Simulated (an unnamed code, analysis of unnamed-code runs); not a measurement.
# A defect in a sheet: Mg_Sn in monolayer SrSn2As2, part 3 of 3

Question: what does Mg_Sn cost in monolayer SrSn2As2, which spin state does it take, and where do its states lie against the vacuum level? Model: a cell of 45 host atoms with 1 Sn taken out and 1 Mg put in, with vacuum above and below.

unnamed code; plane-wave PAW DFT, PBE; supercells relaxed in a periodic cell with vacuum, the primitive cell and the final single points with the Coulomb interaction cut along the normal.

So far. Step 4 (Band edges against the vacuum level): The band edges were searched for over the zone, on the density of this mesh. The valence top lies 4.29 eV and the conduction bottom 3.41 eV below the vacuum level: a gap of 0.88 eV. Step 5 (Relaxing the neutral defect): With the common shift of the atoms taken out, the largest displacement is 0.64 Å, and the sheet with its defect is 0.00 Å thicker than the perfect one.

### 6. Energies and states on the vacuum scale

Level of this step: plane-wave PAW DFT, PBE, Coulomb cut-off along the normal; single point of a defect in a monolayer on the structure relaxed with PBE (unnamed code).

Single points with the cut-off give energies without the images along the normal, and levels against the vacuum; the images in the plane remain.

The cell differs from the one that the last finished run ended in (c 21.000 → 41.000 Å).

q0.point.pbe/input.yaml

```yaml
crystal:
  lattice:
    - [12.54663587, 0.0, 0.0]
    - [-6.27331794, 10.8657054, 0.0]
    - [0.0, 0.0, 41.0]
  atoms:
    - { symbol: Sr, position: [0.2223589, 0.11090202, 0.50061048] }
    - { symbol: Sn, position: [0.00053242, 0.00014428, 0.41602291] }
    - { symbol: Sn, position: [0.11002893, 0.22140866, 0.58442183] }
[... 4 atom lines left out ...]
    - { symbol: Sn, position: [0.10999788, 0.55547325, 0.58442238] }
    - { symbol: As, position: [0.33131236, 0.32881152, 0.54992201] }
[... 4 atom lines left out ...]
    - { symbol: As, position: [0.33131186, 0.66935787, 0.54993136] }
[... 8 atom lines left out ...]
    - { symbol: Mg, position: [0.44481621, 0.55583366, 0.56853924] }
[... 5 atom lines left out ...]
    - { symbol: As, position: [0.67185498, 0.66935743, 0.54992801] }
[... 15 atom lines left out ...]
    - { symbol: As, position: [0.77840388, 0.88913305, 0.45119132] }
  periodic: [true, true, false]
basis:
  ecutwfc: 420
  xc_grid: 2
hamiltonian:
  xc: pbe
kpoints:
  mp_grid: { grid: [2, 2, 1] }
scf:
  occupations: { method: fixed }
  max_iter: 60
output:
  forces: true
  eigenvalues: true
  eigenstates: { localisation: true }
  populations: true
  band_densities: [{ bands: [v1, v1] }, { bands: [c1, c1] }]
  write_density: true
  write_potential: true
  volumetric_format: npy
checkpoint:
  write: "../q0.point.pbe.run"
  compress: false
  write_wavefunctions: false
  write_every: 100000
```

Launch:

```
> dft run input.yaml --threads 4 --pin off --max-ram 10362MiB --backend cpu --events-out ev --progress --plain --runs-dir out
```

Numbers of over 12 decimals in the logs are rounded to 6 here.

Log:

```text
[...]
Warning: the atoms were moved onto the symmetric positions of the space group found under crystal.symmetry.tolerance 1.0e-5 (fractional; [...]
projector tables: rebuilt, as memory chose (as under --projector-tables rebuilt)
[...]
Crystal: 45 atoms, lattice volume = 5589.450 Å³
Basis set: ecut = 420 eV, 109193 PW (Γ), exchange–correlation on 180×180×576 points (8 copies of the dense FFT grid, shifted against one another)
Bands: 365, of which v1, the nominal top of the filled ones, is band 304 counted from 1 (303 counted from 0)
Symmetry: 2 space group operations
[...]
k-points: 3 of 4
[...]
SCF iter   1: F=—  HF=-223666.526907 eV  |F-HF|=—  |Δ(HF+E_count)|=         —  Δρ=1.03e-3  dr2=3.61e-1  ethr=1.77e-3  ⟨swp⟩=10.3  Hψ=3964  notcnv=0  defer=174
[...]
SCF iter  11: F=-223666.456745 eV  HF=-223666.456745 eV  |F-HF|=3.00e-8  |Δ(HF+E_count)|=   1.85e-7  Δρ=5.18e-7  dr2=3.24e-8  ethr=1.64e-11  ⟨swp⟩=39.0  Hψ=16593  notcnv=0
SCF 1 converged in 11 iterations: F = -223666.456745 eV  dr2 = 3.24e-8
[...]
SCF converged after 11 iterations
the last check of whether an eigenvalue changes by more than its tolerance under the output density was not made (no_room)
Free energy (F): -223666.456745 eV
[...]
Internal energy: -223666.456745 eV  (E = F + TS)
E sigma→0 (E₀):  -223666.456745 eV
Fermi energy:    -4.244448 eV
[...]
--- Forces (eV/Å), atoms counted from 1 ---
  atom   1  Sr    -0.00000000     0.00176649    -0.00516440
  atom   2  Sn     0.00077892    -0.00047765    -0.00012171
  atom   3  Sn    -0.00223268    -0.00085725     0.00045819
  [... 4 atoms left out ...]
  atom   8  Sn    -0.00117610    -0.00154606     0.00045210
  atom   9  As    -0.00000000     0.00106601     0.00327838
  [... 4 atoms left out ...]
  atom  14  As     0.00072898    -0.00049672     0.00320545
  [... 3 atoms left out ...]
  atom  18  Sn     0.00223268    -0.00085725     0.00045819
  [... 4 atoms left out ...]
  atom  23  Mg    -0.00000000     0.00023531     0.00589712
  [... 4 atoms left out ...]
  atom  28  Sn     0.00026322     0.00194993     0.00020096
  atom  29  As    -0.00072898    -0.00049672     0.00320545
  [... 8 atoms left out ...]
  atom  38  Sn     0.00117610    -0.00154606     0.00045210
  [... 4 atoms left out ...]
  atom  43  Sn    -0.00026322     0.00194993     0.00020096
  [... 2 atoms left out ...]
  max |Σ_I F_I| component: 3.34e-6 eV/Å
--- Band table (eV) ---
[...]
[... further k-points left out ...]
  ° read free of the cell's end (the report's vacuum.weakly_bound_levels)
--- Löwdin populations: 45 sites ---
  site symbol       q [e]
     0     Sr      8.4306
     1     Sn     13.7873
     2     Sn     13.7989
  [... 4 atoms left out ...]
     7     Sn     13.7989
     8     As     16.1139
  [... 4 atoms left out ...]
    13     As     16.1139
  [... 3 atoms left out ...]
    17     Sn     13.7989
  [... 4 atoms left out ...]
    22     Mg      8.6534
  [... 4 atoms left out ...]
    27     Sn     13.7988
    28     As     16.1139
  [... 8 atoms left out ...]
    37     Sn     13.7989
  [... 4 atoms left out ...]
    42     Sn     13.7988
  [... 2 atoms left out ...]
  spilling = 0.005837 (of n_electrons = 608.000000)
--- Band densities, each state counted as filled ---
  window                                       electrons  max residual (eV)  cut levels
  bands: [v1, v1]                               2.000000             3.0e-9           0
  bands: [c1, c1]                               2.000000             2.7e-4           0
```

Run time: 4.8 min. Hardware: 4 threads of Arm Neoverse V2, shared host; peak memory 8.5 GiB; 19 min of CPU time.

With the cut-off the largest force on the relaxed structure is 0.009 eV/Å, so the structure stays at rest.

From eigenstates.tsv, first k-point; energies on the run's zero. The participation number counts the atoms that a state is spread over, of 45; bands count from 0.

```
spin  band  energy (eV)  occupation  participation  largest share on  share
both   298       -4.982        2.00           25.7               Sn3   0.06
both   299       -4.950        2.00           24.7               As9   0.10
both   300       -4.950        2.00           24.7              As14   0.07
both   301       -4.830        2.00           26.0              As14   0.07
both   302       -4.830        2.00           26.0               As9   0.08
both   303       -4.244        2.00           37.6               As4   0.04
both   304       -3.348        0.00           30.5              Sn13   0.08
both   305       -3.340        0.00           27.4              Sn33   0.08
both   306       -3.318        0.00           33.5              Sn27   0.05
both   307       -3.318        0.00           33.5              Sn22   0.06
both   308       -3.229        0.00           34.6              Sn32   0.06
```

Under PBE at the first k-point of a 2×2×1 Γ-centred mesh, the highest filled state is spread over 38 of 45 atoms, and the lowest empty one, 0.90 eV above it, is spread over 31 of 45 atoms.

Valence electrons by atom (Löwdin), nearest atoms first, with the excess over far atoms of the same element, which can also hold differences between inequivalent host sites (the log counts sites from 0):

```
atom  distance from the centre (Å)  electrons  excess
Mg23                          0.64      8.653       -
 As9                          2.84     16.114   0.310
As14                          2.84     16.114   0.310
As29                          2.84     16.114   0.310
 Sn3                          4.19     13.799   0.010
 Sn8                          4.20     13.799   0.010
Sn18                          4.20     13.799   0.010
Sn28                          4.20     13.799   0.010
```

Smooth density of the highest filled band in the ca plane at fractional y = 0.556, through the centre, with atoms of Sn and As and Mg within 0.45 Å of it.

Ten even steps from '0' (-0.11 × 1e-2 Å⁻³) to '9' (1.44 × 1e-2 Å⁻³), each cell a mean:
```
12110000000001222101111001110000000000000000
22211000000011222101111000100000000000000000
11100110011001111101110011110000000000000000
10012331133210000001100122211000000000000000
00014840278421000001111124321100000000000000
00125940299521000000011135321100000000000000
00013431366321000000001233211000000000000000
10001110122211011000000111110000000000000000
11110100000011111100110000000000000000000000
11110000000011121100111000000000000000000000
11111100011111111100111100000000000000000000
00001111122111011000111100000000000000000000
00001210133210000000111110000000000000000000
00011210133210000000111110000000000000000000
00001111122110000000111100000000000000000000
11111110011111111100111100000000000000000000
11110000000011111100111000000000000000000000
11110000000001111100110000000000000000000000
11001110111111111000000111110000000000000000
00012321244321000000001233211000000000000000
00124841399521000000011134321100000000000000
00025940189421000001011024321100000000000000
00012441244210000001101133211000000000000000
11101111011100111101110111111000000000000000
```
Columns run along c (16.0 Å, from fractional 0.39 to 0.78 of the cell), rows up along a (12.5 Å). Atoms in or near the plane, at fractional coordinates: Sn at (0.58, 0.11), As at (0.45, 0.11), Mg at (0.57, 0.44), As at (0.45, 0.44), Sn at (0.58, 0.78), As at (0.45, 0.78).

Smooth density of the lowest empty band in the ca plane at fractional y = 0.556, through the centre, with atoms of Sn and As and Mg within 0.45 Å of it.

Ten even steps from '0' (-0.20 × 1e-2 Å⁻³) to '9' (1.18 × 1e-2 Å⁻³), each cell a mean:
```
12222222222211112222222211111111111111111111
12222333322221112222222211111111111111111111
11122222222211122222222211111111111111111111
11112332111111122223322111111111111111111111
11124751211111112233322211111111111111111111
11125940221111112233322211111111111111111111
11123453221111112222221111111111111111111111
12222222222111112222211111111111111111111111
22222222222221112222211111111111111111111111
23333333222221122222211111111111111111111111
22222222222222233222111111111111111111111111
22222343212222334332111111111111111111111111
22224861222223344432111111111111111111111111
22225950222223344432121111111111111111111111
22223553212222344432111111111111111111111111
22222222222222233322111111111111111111111111
23332222222221122222211111111111111111111111
22333332222221112222211111111111111111111111
22222222222211112222111111111111111111111111
11122343222111112222221111111111111111111111
11124851221111112233322211111111111111111111
11125840211111112233322211111111111111111111
11123442111111122223322111111111111111111111
11112222222111122222222211111111111111111111
```
Columns run along c (16.0 Å, from fractional 0.39 to 0.78 of the cell), rows up along a (12.5 Å). Atoms in or near the plane, at fractional coordinates: Sn at (0.58, 0.11), As at (0.45, 0.11), Mg at (0.57, 0.44), As at (0.45, 0.44), Sn at (0.58, 0.78), As at (0.45, 0.78).

Electrostatic potential energy in the ca plane at fractional y = 0.556, through the centre, with atoms of Sn and As and Mg within 0.45 Å of it. With pseudopotentials it is smooth inside the atoms' cores, unlike the true potential.

Values in eV, 13 rows by 16 columns, each cell a mean:
```
 -4  -7  -3  -3  -8  -6  -5  -3  -2  -1   0   0   0   0   0   0
 -2  -4  -7  -5  -5  -4  -3  -7 -10  -2   0   0   0   0   0   0
 -1  -6 -10 -12  -2  -2  -3 -13  -7  -9   0   0   0   0   0   0
 -1  -4 -13 -11  -3  -2  -2 -12 -13  -6   0   0   0   0   0   0
 -3  -6  -3  -3  -7  -5  -4  -3  -3  -1   0   0   0   0   0   0
 -3  -6  -4  -3  -7  -5  -4  -4  -2  -1  -1   0   0   0   0   0
 -1  -4 -13 -12  -3  -2  -7 -18 -11  -3  -1   0   0   0   0   0
 -1  -5 -11 -12  -2  -2  -8 -20 -13  -3  -1   0   0   0   0   0
 -2  -5  -6  -4  -5  -4  -4  -5  -3  -1  -1   0   0   0   0   0
 -4  -7  -3  -3  -8  -6  -4  -3  -2  -1   0   0   0   0   0   0
 -1  -4 -12  -9  -4  -3  -2 -10 -13  -4   0   0   0   0   0   0
 -1  -6  -7 -12  -2  -2  -3 -13  -4  -9   0   0   0   0   0   0
 -2  -4 -11  -8  -4  -3  -2 -10 -13  -3   0   0   0   0   0   0
```
Columns run along c (16.0 Å, from fractional 0.39 to 0.78 of the cell; values clipped at the 3rd and 97th percentile), rows up along a (12.5 Å). Atoms in or near the plane, at fractional coordinates: Sn at (0.58, 0.11), As at (0.45, 0.11), Mg at (0.57, 0.44), As at (0.45, 0.44), Sn at (0.58, 0.78), As at (0.45, 0.78).

Formation energy from total energies, with Sn (alpha-Sn (diamond)) and Mg (hcp) as references:

```
total moment (μB)  formation energy (eV)
                0                  -0.42
```

### 7. Outcome

```json
{
 "valence top of the perfect sheet below vacuum": "4.29 eV",
 "gap of the perfect sheet (PBE)": "0.88 eV",
 "largest displacement, common shift taken out": "0.64 Å",
 "atoms nearest to the centre": "Mg 0.64, As 2.84, As 2.84, As 2.84, Sn 4.19, Sn 4.20, Sn 4.20, Sn 4.20, Sn 4.20, Sn 4.20, Sr 4.23, Sr 4.23, Sr 4.24 Å",
 "formation energy, elements as references (PBE)": "-0.42 eV",
 "moment of the lowest state among those obtained": "0 μB",
 "levels over 0.1 eV inside the gap, on about a quarter of the atoms or fewer": "0"
}
```

Under PBE the neutral defect costs -0.42 eV against the perfect sheet and the elements' reference phases, so it is downhill from them, without spin polarisation, the only state obtained. At the first k-point no level inside the gap and clear of its edges is confined to about a quarter of the atoms or fewer. Keep in mind: the images lie 12.5 Å apart in the plane; semilocal functionals make the gap too small and spread bound carriers; Kohn–Sham levels are not transition levels, and excitons, strong in sheets, are left out; a free-standing sheet, no substrate.

[Logs are printed without paths, hosts, clocks, repeated set-up lines and the standing remarks that a program may print on its own settings, such as how far it seeks lower states.]

[Hosts, paths, dates, database ids (printed as entryN), source tags and the programs' standing remarks are cut or masked in the printed files.]

[Maps of the electrostatic potential energy from the unnamed code leave out the sawtooth potential of an applied field or a dipole correction, so their vacuum need not be flat.]
